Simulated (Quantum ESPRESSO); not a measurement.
Computed results, one entry a study.

**Dielectric function and optical constants of TlBr**

The structure is cubic, space group Pm-3m (No. 221). Conventional cell: a = 3.980 Å, b = 3.980 Å, c = 3.980 Å, α = 90.00°, β = 90.00°, γ = 90.00°. Nearest to Tl lie 8 Br at 3.45 Å. Br has 8 Tl at 3.45 Å nearest. Farther neighbours and most contacts between anions are not listed.

```
method                                                                                                             : DFT, PBE, plane waves with norm-conserving potentials (PseudoDojo), scalar-relativistic, independent-particle optical response without local fields and without the non-local commutator (and 2 further levels or steps)
program                                                                                                            : Quantum ESPRESSO 7.5
settings of one run                                                                                                : response mesh 9×9×9, line width 0.2 eV, cutoff 70 Ry
cost                                                                                                               : 4 runs, 7.6 min in all on 4 MPI ranks of Arm Neoverse V1, shared host (the runs of this entry)
notes                                                                                                              : Excitons and phonon-assisted transitions are missing, and so are local fields; PBE gaps are as a rule too small, which pulls the onset down and ε∞ up, while the missing spin-orbit coupling works the other way with such heavy atoms. epsilon.x leaves out the commutator of the non-local potential, so its intensities are off, as a rule too high.
electronic dielectric constant ε∞, mean over x, y and z (by symmetry where fewer were run) (independent particles) : 5.14
main peak of Im epsilon, first axis                                                                                : 4.79 eV
centre of weight of the strongest loss peak in the window, first axis                                              : 17.4 eV
```

At this level (PBE, independent particles) TlBr has ε∞ = 5.14 and n = 2.30 at 1550 nm, and Im ε peaks at 4.8 eV. Distinct maxima of Im ε, read by a parabola through the highest points, lie at 4.39 eV (7.5), 4.79 eV (11), 5.47 eV (6.9) and 6.13 eV (4.5).

[Machine, clock, banner and «Message from routine» lines are left out of the logs.]

[Logs are printed without paths, hosts, clocks, repeated set-up lines and the standing remarks that a program may print on its own settings, such as how far it seeks lower states.]

[Hosts, paths, dates, database ids (printed as entryN), source tags and the programs' standing remarks are cut or masked in the printed files.]
